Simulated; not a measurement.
**The substitutional impurity Ba_Sr in SrAl2S4 (Cccm) at charge −1**

Wanted: the geometry of Ba_Sr at charge −1 in SrAl2S4 (Cccm), and the states that it brings. We take a cell of 56 host atoms with 1 Sr taken out and 1 Ba put in.

Main program and level: unnamed code; plane-wave PAW DFT, PBEsol and LDA; relaxation and single points of a defect supercell at fixed charge in a uniform background.

Most raw output is cut from this account.

## 1. The structure

The cell holds 56 atoms: 7 Sr, 1 Ba, 16 Al and 32 S. Its edges and angles: a = 14.695 Å, b = 11.978 Å, c = 11.937 Å, α = 75.8°, β = 52.2°, γ = 52.0°. It derives from SrAl2S4 (space group Cccm). Nearest the centre at fractional (0.875, 0.375, 0.125): Ba3 at 0.00 Å, S38 at 3.07 Å, S35 at 3.07 Å, S27 at 3.07 Å, S31 at 3.07 Å, S45 at 3.11 Å, S44 at 3.11 Å, S43 at 3.11 Å. The cell carries charge −1.

Screening for the image-charge correction: ε∞ = (5.15, 4.65, 4.64), ε0 = (9.32, 8.46, 7.92), computed on the host (DFPT, PBEsol).

The cell's shortest repeat is 11.8 Å.

Spin is on, and the cell's moment is fixed at 1 μB.

## 2. Relaxing the atoms, PBEsol

The atoms start from small random displacements, which break the site symmetry. Forces are taken at the zone centre alone. The cell holds 1 electron more than the neutral one, with a uniform background that keeps it neutral on the whole. The electron count is odd, so at least one spin is unpaired; this run locks the moment at 1 μB.

File qm1_M1.relax/input.yaml:

```yaml
crystal:
  lattice:
    - [0.0, 10.36681651, 10.41477529]
    - [5.9170856, 0.0, 10.41477529]
    - [5.9170856, 10.36681651, 0.0]
  atoms:
    - { symbol: Sr, position: [0.375, 0.875, 0.125] }
    - { symbol: Sr, position: [0.375, 0.875, 0.625] }
    - { symbol: Sr, position: [0.875, 0.375, 0.125] }
    - { symbol: Sr, position: [0.875, 0.375, 0.625] }
    - { symbol: Sr, position: [0.125, 0.625, 0.375] }
    - { symbol: Sr, position: [0.125, 0.625, 0.875] }
    - { symbol: Sr, position: [0.625, 0.125, 0.375] }
    - { symbol: Sr, position: [0.625, 0.125, 0.875] }
[... 44 atom lines left out ...]
    - { symbol: S, position: [0.41743095, 0.41743095, 0.33256905] }
    - { symbol: S, position: [0.41743095, 0.41743095, 0.83256905] }
    - { symbol: S, position: [0.91743095, 0.91743095, 0.33256905] }
    - { symbol: S, position: [0.91743095, 0.91743095, 0.83256905] }
  supercell: [1, 1, 1]
  defects: [{ substitution: { at: 2, symbol: Ba } }]
total_charge: -1
basis:
  ecutwfc: 420
  xc_grid: 2
hamiltonian:
  xc: pbesol
kpoints:
  mp_grid: { grid: [1, 1, 1] }
magnetization:
  spin_polarized: true
  initial_magnetization: 1
  spin_locking: { lock_magnetization: hard }
scf:
  occupations: { method: fixed }
  max_iter: 60
output:
  forces: true
  charged_corrections: { epsilon: [5.15, 4.65, 4.64], static_epsilon: [9.32, 8.46, 7.92] }
relax:
  f_tol: 0.02
  max_steps: 80
  random_displacement: { seed: 7627 }
checkpoint:
  write: "../qm1_M1.relax.run"
  compress: false
  write_wavefunctions: true
  write_every: 100000
```

Command:

```console
dft run input.yaml --threads 4 --pin off --max-ram 6594MiB --backend cpu --events-out ev --progress --plain --runs-dir out
```

Elapsed: 57 s, on 4 threads of Arm Neoverse V2, shared host; peak memory 2 GiB; 3.7 min of CPU time.

Relaxation path:

```csv
step,energy less that of the first step (eV),largest force component (eV/Å)
1,0.0000,1.3582
2,-0.8967,0.7077
3,-1.1898,0.0878
4,-1.2047,0.0398
5,-1.2059,0.0036
```

The atoms that moved most (Å, from the sites as typed, ahead of the random displacement, the mean shift of all atoms taken out):

```csv
atom,dx,dy,dz,length
S38,-0.012,0.027,0.080,0.085
S31,0.012,0.027,-0.080,0.085
S35,0.011,-0.027,0.079,0.084
S27,-0.012,-0.027,-0.079,0.084
S45,0.001,0.063,-0.035,0.072
S44,0.001,-0.063,0.034,0.072
S43,0.000,0.062,0.035,0.071
S47,0.000,-0.061,-0.035,0.070
```

The largest force component ends at 0.0036 eV/Å, within the tolerance of 0.02 eV/Å. The energy fell by 1.21 eV, counted from the randomly displaced start.

Neighbours of Ba3 at the end:

```csv
atom,distance (Å)
S27,3.155
S35,3.155
S38,3.155
S31,3.156
S47,3.174
S43,3.174
S44,3.174
S45,3.174
```

## 3. Single point on the relaxed structure

This run also reports how far each state near the gap is spread, and the spin density at the nuclei.

File qm1_M1.point/input.yaml:

```yaml
crystal:
  checkpoint: "../qm1_M1.relax.run"
  host: checkpoint
total_charge: -1
basis:
  ecutwfc: 420
  xc_grid: 2
hamiltonian:
  xc: pbesol
kpoints:
  mp_grid: { grid: [1, 1, 1] }
magnetization:
  spin_polarized: true
  initial_magnetization: 1
  spin_locking: { lock_magnetization: hard }
scf:
  occupations: { method: fixed }
  max_iter: 60
output:
  forces: true
  eigenvalues: true
  charged_corrections:
    epsilon: [5.15, 4.65, 4.64]
    static_epsilon: [9.32, 8.46, 7.92]
    defect_position: [0.875, 0.375, 0.125]
  eigenstates: { localisation: true }
  populations: true
  efg: {}
  band_densities: [{ bands: [v1, v1] }, { bands: [c1, c1] }]
  write_density: true
  write_potential: true
  volumetric_format: npy
checkpoint:
  read: "../qm1_M1.relax.run"
  write: "../qm1_M1.point.run"
  compress: false
  write_wavefunctions: false
  write_every: 100000
```

It took 16 s on 4 threads; peak memory 2 GiB.

States next to the filling edge at the first k-point, on the run's own zero (eigenstates.tsv). The participation number counts the atoms that a state is spread over, of 56; bands count from 0.

```csv
spin,band,energy (eV),occupation,participation,largest share on,share
down,154,4.219,1.00,41.8,S51,0.03
down,155,4.350,1.00,37.6,S41,0.03
down,156,4.394,1.00,37.5,S52,0.03
down,157,4.434,1.00,37.3,S51,0.03
down,158,4.441,1.00,37.5,S25,0.03
down,159,4.463,1.00,37.2,S36,0.03
down,160,8.294,0.00,40.8,Sr6,0.05
down,161,8.423,0.00,48.1,Sr5,0.04
down,162,8.437,0.00,49.9,Ba3,0.04
down,163,8.685,0.00,45.9,Sr7,0.03
down,164,8.694,0.00,45.8,Sr2,0.03
up,155,4.343,1.00,37.6,S41,0.03
up,156,4.392,1.00,37.4,S54,0.03
up,157,4.431,1.00,37.3,S51,0.03
up,158,4.437,1.00,37.5,S25,0.03
up,159,4.458,1.00,37.2,S36,0.03
up,160,8.143,1.00,37.7,Ba3,0.07
up,161,8.332,0.00,45.2,Ba3,0.05
up,162,8.348,0.00,48.6,Sr5,0.04
up,163,8.671,0.00,45.7,Sr7,0.03
up,164,8.678,0.00,45.5,Sr2,0.03
up,165,8.810,0.00,44.3,Sr1,0.04
```

Under PBEsol at the zone centre alone, the highest filled state is spin up, spread over 38 of 56 atoms, and the lowest empty one, 0.15 eV above it, is spin down, spread over 41 of 56 atoms.

Löwdin populations of the atoms near the centre, and their excess over far atoms of the same element, which can also hold differences between inequivalent host sites (the log counts sites from 0):

```csv
atom,distance from the centre (Å),electrons,excess
Ba3,0.01,8.299,-
S38,3.15,6.575,0.004
S31,3.15,6.575,0.004
S35,3.16,6.575,0.004
S27,3.16,6.575,0.004
S43,3.17,6.571,0.001
S45,3.17,6.571,0.001
S44,3.18,6.571,0.001
```

The atoms' spheres hold 0.17 of the 1 μB, none over 0.04 μB.

Isotropic hyperfine couplings from the contact spin densities (Fermi contact term with core polarisation, no dipolar part), the largest:

```csv
atom,isotope,distance from the centre (Å),contact spin density (e/Å³),A (MHz)
Ba3,137Ba,0.01,-0.0591,-4.4
Al24,27Al,7.00,0.0165,2.9
Al17,27Al,7.01,0.0165,2.9
Al14,27Al,7.00,0.0165,2.8
Al10,27Al,7.00,0.0162,2.8
Sr8,87Sr,7.92,-0.0634,1.8
Sr5,87Sr,7.92,-0.0608,1.8
Sr6,87Sr,5.24,-0.0587,1.7
Sr7,87Sr,5.24,-0.0586,1.7
S52,33S,6.73,0.0286,1.5
```

Spin density in the ac plane at fractional y = 0.375, through the centre, with atoms of Ba and Sr and Al and S within 0.45 Å of it.

Ten even steps from '0' (-0.86 × 1e-3 e/Å³) to '9' (4.11 × 1e-3 e/Å³), each cell a mean:
```
22100013555321234555544310011233332211233
33210011234332123555433320000122222111233
33221000001222111343322210000011211100233
33221112221111110000111111111111111100123
12221112344322222100011111111111111110000
00111112344444333210012211111122211222221
42111112234555444321112221111111111233344
55421111223455554432111221122222110056545
55642111122345555443211111234443453126754
34442122211234555544321111135655568501333
22332134532122345555432111124665445520111
11111024654212245555443211112444433321222
22100013454321124555443310001223322211222
22210000233322113444433210000112221111122
22221010011222111233222210010011111100122
22221113322111110000111111111111111100122
11221112444332222100011111111222111110001
00111112345544333310112211111122211222111
32111112234555544431112221111111100134433
55321111234556655432112221222322200147765
66542111122345666543211111235555664335986
55543122211234566654321111136776799422355
23332135542123456655432111124666667510012
11121024664212345665543211113455444320121
```
Columns run along a (14.7 Å), rows up along c (11.9 Å). Atoms in or near the plane, at fractional coordinates: Ba at (0.87, 0.12), Sr at (0.87, 0.62), Al at (0.62, 0.12), Al at (0.62, 0.62), Al at (0.13, 0.13), Al at (0.13, 0.63), S at (0.16, 0.42), S at (0.16, 0.92), S at (0.92, 0.33), S at (0.92, 0.83), S at (0.41, 0.33), S at (0.42, 0.83).

Valence density in the ac plane at fractional y = 0.375, through the centre, with atoms of Ba and Sr and Al and S within 0.45 Å of it. It is the smooth field of the valence electrons, not physical close to the nuclei.

Ten even steps from '0' (0.0 e/Å³) to '9' (2.6 e/Å³), each cell a mean:
```
00124442100000000000000134321000000000000
00013333210000011100000124432100000011000
00001344320000123331000012343200000123210
10000122210000013443200000123210000124432
21000000000000002334310000001100000013344
32100000000000000123321000000000000001234
22100000000000000001121100000000123210011
01100000000000000000001000000000159962000
00000000000000000000000000000000049888300
00000000000000000000000000000000014889720
00111100000000000000000111000000000257520
00123321000000000000000122210000000001110
00134432100000000000000134321000000000000
00024333200000011100000124432100000111100
00001344310000123321000012343100000123321
10000122210000023443100000122100000124443
31000000000000002334310000000000000012334
32100000000000000123321000000000000001233
22100000000000000001221100000000233210011
01100000000000000000011000000000245442100
00000000000000000000000000000000134224310
00000000000000000000000000000000014423420
00011110000000000000000011000000001245431
00123321000000000000000122210000000012211
```
Columns run along a (14.7 Å), rows up along c (11.9 Å). Atoms in or near the plane, at fractional coordinates: Ba at (0.87, 0.12), Sr at (0.87, 0.62), Al at (0.62, 0.12), Al at (0.62, 0.62), Al at (0.13, 0.13), Al at (0.13, 0.63), S at (0.16, 0.42), S at (0.16, 0.92), S at (0.92, 0.33), S at (0.92, 0.83), S at (0.41, 0.33), S at (0.42, 0.83).

Electrostatic potential energy in the ac plane at fractional y = 0.375, through the centre, with atoms of Ba and Sr and Al and S within 0.45 Å of it. With pseudopotentials it is smooth inside the atoms' cores, unlike the true potential.

Ten even steps from '0' (-33 eV) to '9' (10 eV), each cell a mean:
```
99851025899999999999999842368999999998888
99972001589999988899999850015899999988999
99998310379999963358999985113799999864579
99999975689999972002799999755799999851026
69999999999999996200389999999999999984001
58889999999999999753478899999998888898532
77656789999999999998877667899998654578987
98545568999999999999986455689998610015899
98756755799999999999997567657998730000479
99875665689999999999998756655899873000058
89987655679999999999999875545789998520157
89865677789999999999999877777889999876678
99840026899999999999999742368999999998888
99971002699999988899999851026899999988899
99997311489999963358999996224799999853368
89999876689999972003799999877899999961004
58999999999999996200489999999999999985100
57888999999999999753478899999998778898642
87656789999999999998877678999987533468988
98645557999999999999986455689997410014799
99756765799999999999997567558998620000378
99875565589999999999998656656899862000148
89987655579999999999999875545799987410137
89875677789999999999999877777899999875567
```
Columns run along a (14.7 Å; values clipped at the 3rd and 97th percentile), rows up along c (11.9 Å). Atoms in or near the plane, at fractional coordinates: Ba at (0.87, 0.12), Sr at (0.87, 0.62), Al at (0.62, 0.12), Al at (0.62, 0.62), Al at (0.13, 0.13), Al at (0.13, 0.63), S at (0.16, 0.42), S at (0.16, 0.92), S at (0.92, 0.33), S at (0.92, 0.83), S at (0.41, 0.33), S at (0.42, 0.83).

## 4. Single point, LDA

LDA on the same structure is run to see how far the result rests on the functional, though not on the errors that semilocal functionals share.

File qm1_M1.lda/input.yaml:

```yaml
crystal:
  checkpoint: "../qm1_M1.relax.run"
  host: checkpoint
total_charge: -1
basis:
  ecutwfc: 420
  xc_grid: 2
hamiltonian:
  xc: lda
kpoints:
  mp_grid: { grid: [1, 1, 1] }
magnetization:
  spin_polarized: true
  initial_magnetization: 1
  spin_locking: { lock_magnetization: hard }
scf:
  occupations: { method: fermi_dirac, width: 0.01 }
  max_iter: 60
output:
  forces: true
  eigenvalues: true
  charged_corrections:
    epsilon: [5.15, 4.65, 4.64]
    static_epsilon: [9.32, 8.46, 7.92]
    defect_position: [0.875, 0.375, 0.125]
checkpoint:
  write: "../qm1_M1.lda.run"
  compress: false
  write_wavefunctions: false
  write_every: 100000
```

It took 20 s on 4 threads; peak memory 1.9 GiB; 77 s of CPU time.

Under LDA at the zone centre alone the largest force component on this structure is 0.14 eV/Å, so it isn't at rest in these settings. Filled and empty levels lie 0.08 eV apart, against 0.15 eV under PBEsol at the same k-points.

The atoms' spheres hold 0.20 of the 1 μB, none over 0.03 μB.

## 5. A variation

A result that moves with a numerical setting isn't converged in it, so settings are changed against the first run's last step.

File qm1_M1.try0/input.yaml:

```yaml
crystal:
  lattice:
    - [0.0, 10.36681651, 10.41477529]
    - [5.9170856, 0.0, 10.41477529]
    - [5.9170856, 10.36681651, 0.0]
  atoms:
    - { symbol: Sr, position: [0.37444142, 0.87504093, 0.1250471] }
    - { symbol: Sr, position: [0.37457772, 0.87525522, 0.62488373] }
    - { symbol: Ba, position: [0.87467703, 0.37525663, 0.12478421] }
[... 11 atom lines left out ...]
    - { symbol: Al, position: [0.87962085, 0.11646075, 0.38280276] }
[... 4 atom lines left out ...]
    - { symbol: Al, position: [0.87045814, 0.63325302, 0.86597814] }
    - { symbol: Al, position: [0.13257799, 0.37111458, 0.12985401] }
[... 5 atom lines left out ...]
    - { symbol: S, position: [0.8191669, 0.17316431, 0.0924043] }
[... 3 atom lines left out ...]
    - { symbol: S, position: [0.67245265, 0.31981058, 0.41487668] }
[... 3 atom lines left out ...]
    - { symbol: S, position: [0.8422399, 0.66527542, 0.06932346] }
[... 2 atom lines left out ...]
    - { symbol: S, position: [0.16467188, 0.3428918, 0.92265367] }
[... 4 atom lines left out ...]
    - { symbol: S, position: [0.92175714, 0.41636479, 0.33368937] }
    - { symbol: S, position: [0.91562308, 0.42245809, 0.8277717] }
    - { symbol: S, position: [0.08347906, 0.07824786, 0.17206772] }
[... 1 atom line left out ...]
    - { symbol: S, position: [0.57760763, 0.58411604, 0.16592603] }
[... 8 atom lines left out ...]
    - { symbol: S, position: [0.91708366, 0.91719277, 0.83057575] }
  host:
    repeats: [1, 1, 1]
    atoms:
      - { symbol: Sr, position: [0.375, 0.875, 0.125] }
      - { symbol: Sr, position: [0.375, 0.875, 0.625] }
      # ... 54 more atoms of the perfect host
total_charge: -1
basis:
  ecutwfc: 420
  xc_grid: 2
hamiltonian:
  xc: pbesol
kpoints:
  mp_grid: { grid: [1, 1, 1] }
magnetization:
  spin_polarized: true
  initial_magnetization: 1
  spin_locking: { lock_magnetization: hard }
scf:
  occupations: { method: methfessel_paxton, width: 0.15 }
  max_iter: 60
output:
  forces: true
  eigenvalues: true
  charged_corrections:
    epsilon: [5.15, 4.65, 4.64]
    static_epsilon: [9.32, 8.46, 7.92]
    defect_position: [0.875, 0.375, 0.125]
```

Elapsed: 20 s, on 4 threads; peak memory 2 GiB.

The change under test: scf.occupations.method = "methfessel_paxton" (was "fixed") and scf.occupations.width = 0.15. Keys that steer the run, such as step limits, occupations and the start, can differ too, as the input shows.

The energy moves by 0.011 eV against the sound run on this structure.

## 6. A twin run

qm1_M1.try1/input.yaml, as its differences from qm1_M1.try0/input.yaml of step 5:

```diff
@@ -38,4 +38,4 @@
 basis:
-  ecutwfc: 420
-  xc_grid: 2
+  ecutwfc: "18.4 Ry"
+  xc_grid: 4
 hamiltonian:
@@ -49,3 +49,3 @@
 scf:
-  occupations: { method: methfessel_paxton, width: 0.15 }
+  occupations: { method: fixed }
   max_iter: 60
```

It took 18 s on 4 threads; peak memory 1.7 GiB.

The run converged with other settings, drawn as a test and not checked for convergence; the results below rest on the first set.

What was changed: basis.xc_grid = 4 (was 2) and basis.ecutwfc = "18.4 Ry" (was 420).

Its energy stands 4.548 eV above that of the sound run.

From the caveats of place-levels on the PBEsol run of this state at the zone centre alone, each cut to its opening words:

- charge −1 (1 μB): how wide its charge is, is not read beside other atoms or cores, and a band state would take no correction
- charge −1 (1 μB): its only k-point is the zone centre, where a defect's energies can be off by tenths of an eV or more
- charge −1 (1 μB): its displacements don't fall off away from the defect: farther atoms stand 0.024 Å off the host's places

## 7. Summary of results

- charge: −1
- total moment: 1.00 μB, locked in the input
- energy gained in the first finished relaxation of this state as set up: 1.21 eV, from the randomly displaced start
- largest displacement from the ideal sites (PBEsol): 0.08 Å
- neighbours of Ba3 (PBEsol): S 3.15, S 3.15, S 3.16, S 3.16, S 3.17, S 3.17, S 3.17, S 3.17 Å
- move of Ba3 off its site: 0.00 Å
- highest filled state at the first k-point: spin up, spread over 38 of 56 atoms
- lowest empty state at the first k-point: 0.15 eV above it, spin down, spread over 41 of 56 atoms

What this shows: At charge −1 the cell relaxes by 1.21 eV from its start (a figure that depends in part on that start) in its first finished relaxation; after the last one (PBEsol) atoms stand up to 0.08 Å from the ideal sites; at the first k-point the highest filled state is spread over 38 of 56 atoms and the lowest empty one lies 0.15 eV above it. place-levels (PBEsol) holds charge −1 at 1 μB, and puts (0/−1) at 3.85 eV above the valence top, with a gap of 3.80 eV. The energy fell by 1.206 eV from the randomly displaced start; against the sites as typed, S38 ends farthest off, by 0.08 Å, once the mean shift is taken out. Under PBEsol the spin or a carrier reads as spread out; as far as it is, those hyperfine couplings shrink as the cell grows and aren't those of a centre alone. Under LDA at the zone centre alone, the place-levels run that reads this state adds a band-filling term of -0.04 eV, which it does where it finds carriers beyond a band edge of the host. Limits: sampling at the zone centre alone can move energies of charged and open-shell states by tenths of an eV or more in cells of this size; PBEsol makes the gap too small and tends to spread out bound carriers; spin–orbit coupling, which can matter with heavy atoms, is left out.

[Logs are printed without paths, hosts, clocks, repeated set-up lines and the standing remarks that a program may print on its own settings, such as how far it seeks lower states.]

[Hosts, paths, dates, database ids (printed as entryN), source tags and the programs' standing remarks are cut or masked in the printed files.]

[A defect's name tells the site on which it was built; relaxed atoms can leave that site.]

[For some hosts the program warned that the k-mesh of the response run may be too coarse for force constants and the static dielectric constant; such warnings are not shown here.]
